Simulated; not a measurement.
# I4/m (COD entry) Ti5Te4, size series (36 atoms): a short ab initio trajectory

Aim: follow I4/m (COD entry) Ti5Te4, size series (36 atoms) for a short time with forces from DFT, then look at structure and electrons in the last frame.

Calculated with an electronic-structure code; Kohn-Sham DFT, PBE, PAW (set soft_2), plane waves.

### Step 1. Starting point

The cell holds 36 atoms: 20 Ti and 16 Te. Cell: a = 10.164 Å, b = 10.164 Å, c = 7.544 Å, α = 90.0°, β = 90.0°, γ = 90.0°. It derives from Ti5Te4 (I4/m, COD entry), repeated 1×1×2. I4/m (COD entry) Ti5Te4 (cell 10.16, 10.16, 3.772, 90, 90, 90), 1 x 1 x 2 conventional cells; every coordinate displaced by a Gaussian of 0.05 Å.

What the set-up can't give: The main run has no spin polarisation, so moments on Ti can't form in it, and no Hubbard term. No spin–orbit coupling is included, so levels derived from the heavy atoms are approximate.

### Step 2. Single point at the start

A single point comes first, to see the forces before anything moves.

input.yaml

```yaml
crystal:
  lattice:
    - [10.164, 0.0, 0.0]
    - [0.0, 10.164, 0.0]
    - [0.0, 0.0, 7.544]
  atoms:
    - { symbol: Ti, position: [0.99944, 0.00077, 0.99977] }
    - { symbol: Ti, position: [0.50951, 0.50287, 0.25408] }
    - { symbol: Ti, position: [0.31763, 0.62216, 0.99666] }
    - { symbol: Ti, position: [0.68054, 0.37745, 0.98716] }
    - { symbol: Ti, position: [0.37932, 0.31591, 0.99577] }
    - { symbol: Ti, position: [0.61609, 0.6824, 0.0105] }
    - { symbol: Ti, position: [0.80957, 0.12225, 0.23277] }
    - { symbol: Ti, position: [0.19093, 0.88187, 0.25108] }
    - { symbol: Ti, position: [0.87777, 0.81224, 0.24963] }
    - { symbol: Ti, position: [0.12395, 0.1779, 0.25406] }
    - { symbol: Te, position: [0.06174, 0.71875, 0.99878] }
    - { symbol: Te, position: [0.94532, 0.27977, 0.99528] }
    - { symbol: Te, position: [0.27764, 0.05153, 0.01108] }
    - { symbol: Te, position: [0.71871, 0.93516, 0.00206] }
    - { symbol: Te, position: [0.55961, 0.2174, 0.23118] }
    - { symbol: Te, position: [0.43445, 0.78801, 0.24493] }
    - { symbol: Te, position: [0.77981, 0.55921, 0.25355] }
    - { symbol: Te, position: [0.2209, 0.44395, 0.2557] }
    - { symbol: Ti, position: [0.00026, 0.99573, 0.49589] }
    - { symbol: Ti, position: [0.50513, 0.50912, 0.75528] }
    - { symbol: Ti, position: [0.31383, 0.62449, 0.50252] }
    - { symbol: Ti, position: [0.69276, 0.37612, 0.5039] }
    - { symbol: Ti, position: [0.38097, 0.30476, 0.49891] }
    - { symbol: Ti, position: [0.62991, 0.6821, 0.5063] }
    - { symbol: Ti, position: [0.81512, 0.12157, 0.74578] }
    - { symbol: Ti, position: [0.18675, 0.87405, 0.74408] }
    - { symbol: Ti, position: [0.88651, 0.81305, 0.75919] }
    - { symbol: Ti, position: [0.11889, 0.18417, 0.75121] }
    - { symbol: Te, position: [0.05803, 0.72736, 0.49263] }
    - { symbol: Te, position: [0.94279, 0.28301, 0.49367] }
    - { symbol: Te, position: [0.27982, 0.05736, 0.49533] }
    - { symbol: Te, position: [0.71875, 0.93438, 0.48941] }
    - { symbol: Te, position: [0.56375, 0.2271, 0.73991] }
    - { symbol: Te, position: [0.43954, 0.77648, 0.75651] }
    - { symbol: Te, position: [0.77921, 0.56345, 0.74619] }
    - { symbol: Te, position: [0.22648, 0.43855, 0.75306] }
kpoints:
  mp_grid: { grid: [1, 1, 1] }
hamiltonian:
  xc: pbe
scf:
  occupations: { method: gaussian, width: 0.025 }
output:
  forces: true
  stress: true
```

Run with:

```console
$ dft run input.yaml --threads 4 --pin off --max-ram 8192MiB --backend cpu --events-out ev --progress --plain --runs-dir out
```

Numbers of over 12 decimals in the logs are rounded to 6 here.

Log:

```text
Engine: dft, aarch64-unknown-linux-gnu
Pseudopotentials: kind: paw
Pseudopotential: Ti, paw, valence charge 12, recommended cutoff 420 eV (normal), Ti.paw
Pseudopotential: Te, paw, valence charge 16, recommended cutoff 420 eV (normal), Te.paw
[... 5 lines on functional and potentials left out ...]
Crystal: 36 atoms, lattice volume = 779.347 Å³
Basis set: ecut = 420 eV, 15185 PW (Γ), exchange–correlation on 144×144×108 points (8 copies of the dense FFT grid, shifted against one another)
Bands: 284, of which v1, the nominal top of the filled ones, is band 248 counted from 1 (247 counted from 0)
Symmetry: 1 space group operations
Space group: P1 (ITA 1), of the structure as read, at distance tolerance 9.2e-5 Å
k-points: 1
[... 5 lines on functional and potentials left out ...]
Initial density: superposition of atomic densities (neutral atoms: chi_scale 0, normalization atom), corrected by the library's trained network
Initial wavefunctions: pseudopotential atomic-orbital guess
Functional: x = pbe(κ = 0.804, μ = 0.219515), c = pbe(β = 0.066725)
SCF iter   1: F=—  HF=-161694.418054 eV  |F-HF|=—  |Δ(HF+E_count)|=         —  Δρ=1.35e-2  dr2=2.89e0  ethr=1.77e-3  ⟨swp⟩=8.0  Hψ=1152  notcnv=0
preconditioner: auto → LDOS  [metal: Δε(μ)=0.008 eV  Ē_g=5.534 eV  σ=0.025 eV  W_gap=0.18  n_scr=198 (ndim 8)  ℏωp=17.6 eV  f_vac=0.021  D(μ)=105.00/eV (n_scr^D=1562)  β→1.0]
SCF iter   2: F=—  HF=-161694.185525 eV  |F-HF|=—  |Δ(HF+E_count)|=   2.33e-1  Δρ=7.23e-3  dr2=4.53e-1  ethr=5.83e-4  ⟨swp⟩=2.0  Hψ=365  notcnv=0  defer=23
SCF iter   3: F=—  HF=-161694.173848 eV  |F-HF|=—  |Δ(HF+E_count)|=   1.17e-2  Δρ=6.05e-3  dr2=5.85e-1  ethr=9.14e-5  ⟨swp⟩=2.0  Hψ=506  notcnv=0  defer=23
SCF iter   4: F=—  HF=-161694.136546 eV  |F-HF|=—  |Δ(HF+E_count)|=   3.73e-2  Δρ=2.73e-3  dr2=9.81e-2  ethr=9.14e-5  ⟨swp⟩=2.0  Hψ=505  notcnv=0  defer=23
SCF iter   5: F=—  HF=-161694.132741 eV  |F-HF|=—  |Δ(HF+E_count)|=   3.80e-3  Δρ=1.60e-3  dr2=3.33e-2  ethr=1.98e-5  ⟨swp⟩=2.0  Hψ=302  notcnv=0  defer=23
SCF iter   6: F=—  HF=-161694.131750 eV  |F-HF|=—  |Δ(HF+E_count)|=   9.90e-4  Δρ=9.19e-4  dr2=1.51e-2  ethr=6.72e-6  ⟨swp⟩=2.0  Hψ=276  notcnv=0  defer=23
SCF iter   7: F=—  HF=-161694.131153 eV  |F-HF|=—  |Δ(HF+E_count)|=   5.97e-4  Δρ=4.74e-4  dr2=3.89e-3  ethr=3.05e-6  ⟨swp⟩=2.0  Hψ=284  notcnv=0  defer=23
SCF iter   8: F=—  HF=-161694.131087 eV  |F-HF|=—  |Δ(HF+E_count)|=   6.56e-5  Δρ=1.98e-4  dr2=6.71e-4  ethr=7.84e-7  ⟨swp⟩=2.0  Hψ=283  notcnv=0  defer=23
SCF iter   9: F=—  HF=-161694.131024 eV  |F-HF|=—  |Δ(HF+E_count)|=   6.37e-5  Δρ=1.06e-4  dr2=2.01e-4  ethr=1.35e-7  ⟨swp⟩=2.0  Hψ=281  notcnv=0  defer=23
SCF iter  10: F=—  HF=-161694.130981 eV  |F-HF|=—  |Δ(HF+E_count)|=   4.23e-5  Δρ=7.12e-5  dr2=9.98e-5  ethr=4.05e-8  ⟨swp⟩=1.0  Hψ=261  notcnv=0  defer=23
SCF iter  11: F=—  HF=-161694.131020 eV  |F-HF|=—  |Δ(HF+E_count)|=   3.87e-5  Δρ=4.06e-5  dr2=3.36e-5  ethr=2.01e-8  ⟨swp⟩=1.0  Hψ=284  notcnv=0  defer=23
SCF iter  12: F=—  HF=-161694.131019 eV  |F-HF|=—  |Δ(HF+E_count)|=   1.16e-6  Δρ=2.11e-5  dr2=1.01e-5  ethr=6.77e-9  ⟨swp⟩=2.0  Hψ=271  notcnv=0  defer=23
SCF iter  13: F=—  HF=-161694.131019 eV  |F-HF|=—  |Δ(HF+E_count)|=   9.75e-8  Δρ=1.10e-5  dr2=3.22e-6  ethr=2.04e-9  ⟨swp⟩=2.0  Hψ=314  notcnv=0  defer=23
SCF iter  14: F=—  HF=-161694.131019 eV  |F-HF|=—  |Δ(HF+E_count)|=   9.20e-8  Δρ=6.00e-6  dr2=7.77e-7  ethr=6.49e-10  ⟨swp⟩=2.0  Hψ=262  notcnv=0  defer=23
SCF iter  15: F=—  HF=-161694.131019 eV  |F-HF|=—  |Δ(HF+E_count)|=   1.52e-8  Δρ=3.70e-6  dr2=2.69e-7  ethr=1.57e-10  ⟨swp⟩=2.0  Hψ=275  notcnv=0  defer=23
SCF iter  16: F=-161694.131019 eV  HF=-161694.131019 eV  |F-HF|=7.64e-8  |Δ(HF+E_count)|=   4.39e-9  Δρ=1.86e-6  dr2=8.30e-8  ethr=2.02e-11  ⟨swp⟩=4.0  Hψ=648  notcnv=0
SCF 1 converged in 16 iterations: F = -161694.131019 eV  dr2 = 8.30e-8
  greatest PAW one-centre occupation: 0.999 electrons in one spin orbital (limit 2), on the Ti atom at site 1 (counted from 0), in its partial waves of l = 0
SCF converged after 16 iterations
Free energy (F): -161694.131019 eV
Harris-Foulkes:  -161694.131019 eV  (|F-HF|=7.64e-8)
Internal energy: -161694.095275 eV  (E = F + TS)
E sigma→0 (E₀):  -161694.113147 eV
Entropy (-TS):   -0.035743 eV (-0.993 meV/atom)
Fermi energy:    12.979433 eV
--- Per-component energies (eV) ---
  E_band       = -6616.608558
  E_kinetic    = 8380.934011
  E_local      = -36647.415653  (includes V_loc(G=0)·N_el)
  E_nonlocal   = -4773.161771
  E_hartree    = 20045.862191
  E_xc         = -3957.548538
  E_vxc        = -4133.837300  (∫ρ·V_xc dr)
  E_paw        = -95575.297442  (= ΣΔE_a)
  E_vpaw       = -9534.851607  (= ΣTr[D̂ρ^β])
  E_aug_tail   = -0.000497  (compensation charges beyond the density's cutoff)
  E_ewald      = -49167.467576
  E_smearing   = -0.035743  (= −TS)
  E_closure    = -0.000000  (closes the sum)
  Σ components = -161694.131019   (vs F -161694.131019, Δ=0.00e0)
--- Forces (eV/Å), atoms counted from 1 ---
  atom   1  Ti    -0.10487048    -0.34987867     0.02931366
  atom   2  Ti    -0.88543188    -0.16916520     0.18419387
  atom   3  Ti    -0.20428310    -0.10613993     0.50505959
  atom   4  Ti     0.70719567     0.21799107     0.50814282
  atom   5  Ti    -0.04855864    -0.24228403     0.27727639
  atom   6  Ti     0.16343510     0.04439484    -0.49194641
  atom   7  Ti     0.46502471     0.17498062     0.72154382
  atom   8  Ti    -0.66771307    -0.47119383     0.08801605
  atom   9  Ti     0.05464690     0.12048796    -0.52115400
  atom  10  Ti    -0.28964991     0.59466046    -0.32822572
  atom  11  Te     0.12627063     0.02339820     0.34938915
  atom  12  Te    -0.36563375     0.12200736     0.17414765
  atom  13  Te     0.37561691     0.73193364    -1.32344628
  atom  14  Te     0.13978328     0.30115043    -0.54549048
[...]
atom  35  Te     0.51255253    -0.43837066     0.86546193
  atom  36  Te    -0.12124360     0.02392911    -0.50957588
  max |Σ_I F_I| component: 7.58e-5 eV/Å
--- Stress (GPa, compression-positive) ---
        0.595978      -0.235577       0.090708
       -0.235577       0.164263      -0.409565
        0.090707      -0.409565       3.959982
  P = ⅓ Tr σ = 1.5734 GPa (15.734 kbar)
```

Wall time 7.9 s (4 threads of Arm Neoverse V2, shared host); peak memory 0.99 GiB; 28 s of CPU time.

The run gave:

* free energy: -161694.1310 eV
* free energy per atom: -4491.5036 eV/atom
* SCF cycles: 16
* pressure: 1.573 GPa
* r.m.s. force component: 0.4709 eV/Å
* longest force: 1.558 eV/Å
* Fermi energy: 12.98 eV

The r.m.s. force component of 0.47 eV/Å and the pressure of 1.6 GPa set the starting point.

Length of the force by element:

| element | coordination | atoms | mean length of the force (eV/Å) | spread | least | most |
| --- | --- | --- | --- | --- | --- | --- |
| Te | all | 16 | 0.838 | 0.319 | 0.372 | 1.56 |
| Ti | all | 20 | 0.685 | 0.292 | 0.207 | 1.42 |

(Continued in part 2 of 4.)

[Logs are printed without paths, hosts, clocks, repeated set-up lines and the standing remarks that a program may print on its own settings, such as how far it seeks lower states.]

[Hosts, paths, dates, database ids (printed as entryN), source tags and the programs' standing remarks are cut or masked in the printed files.]
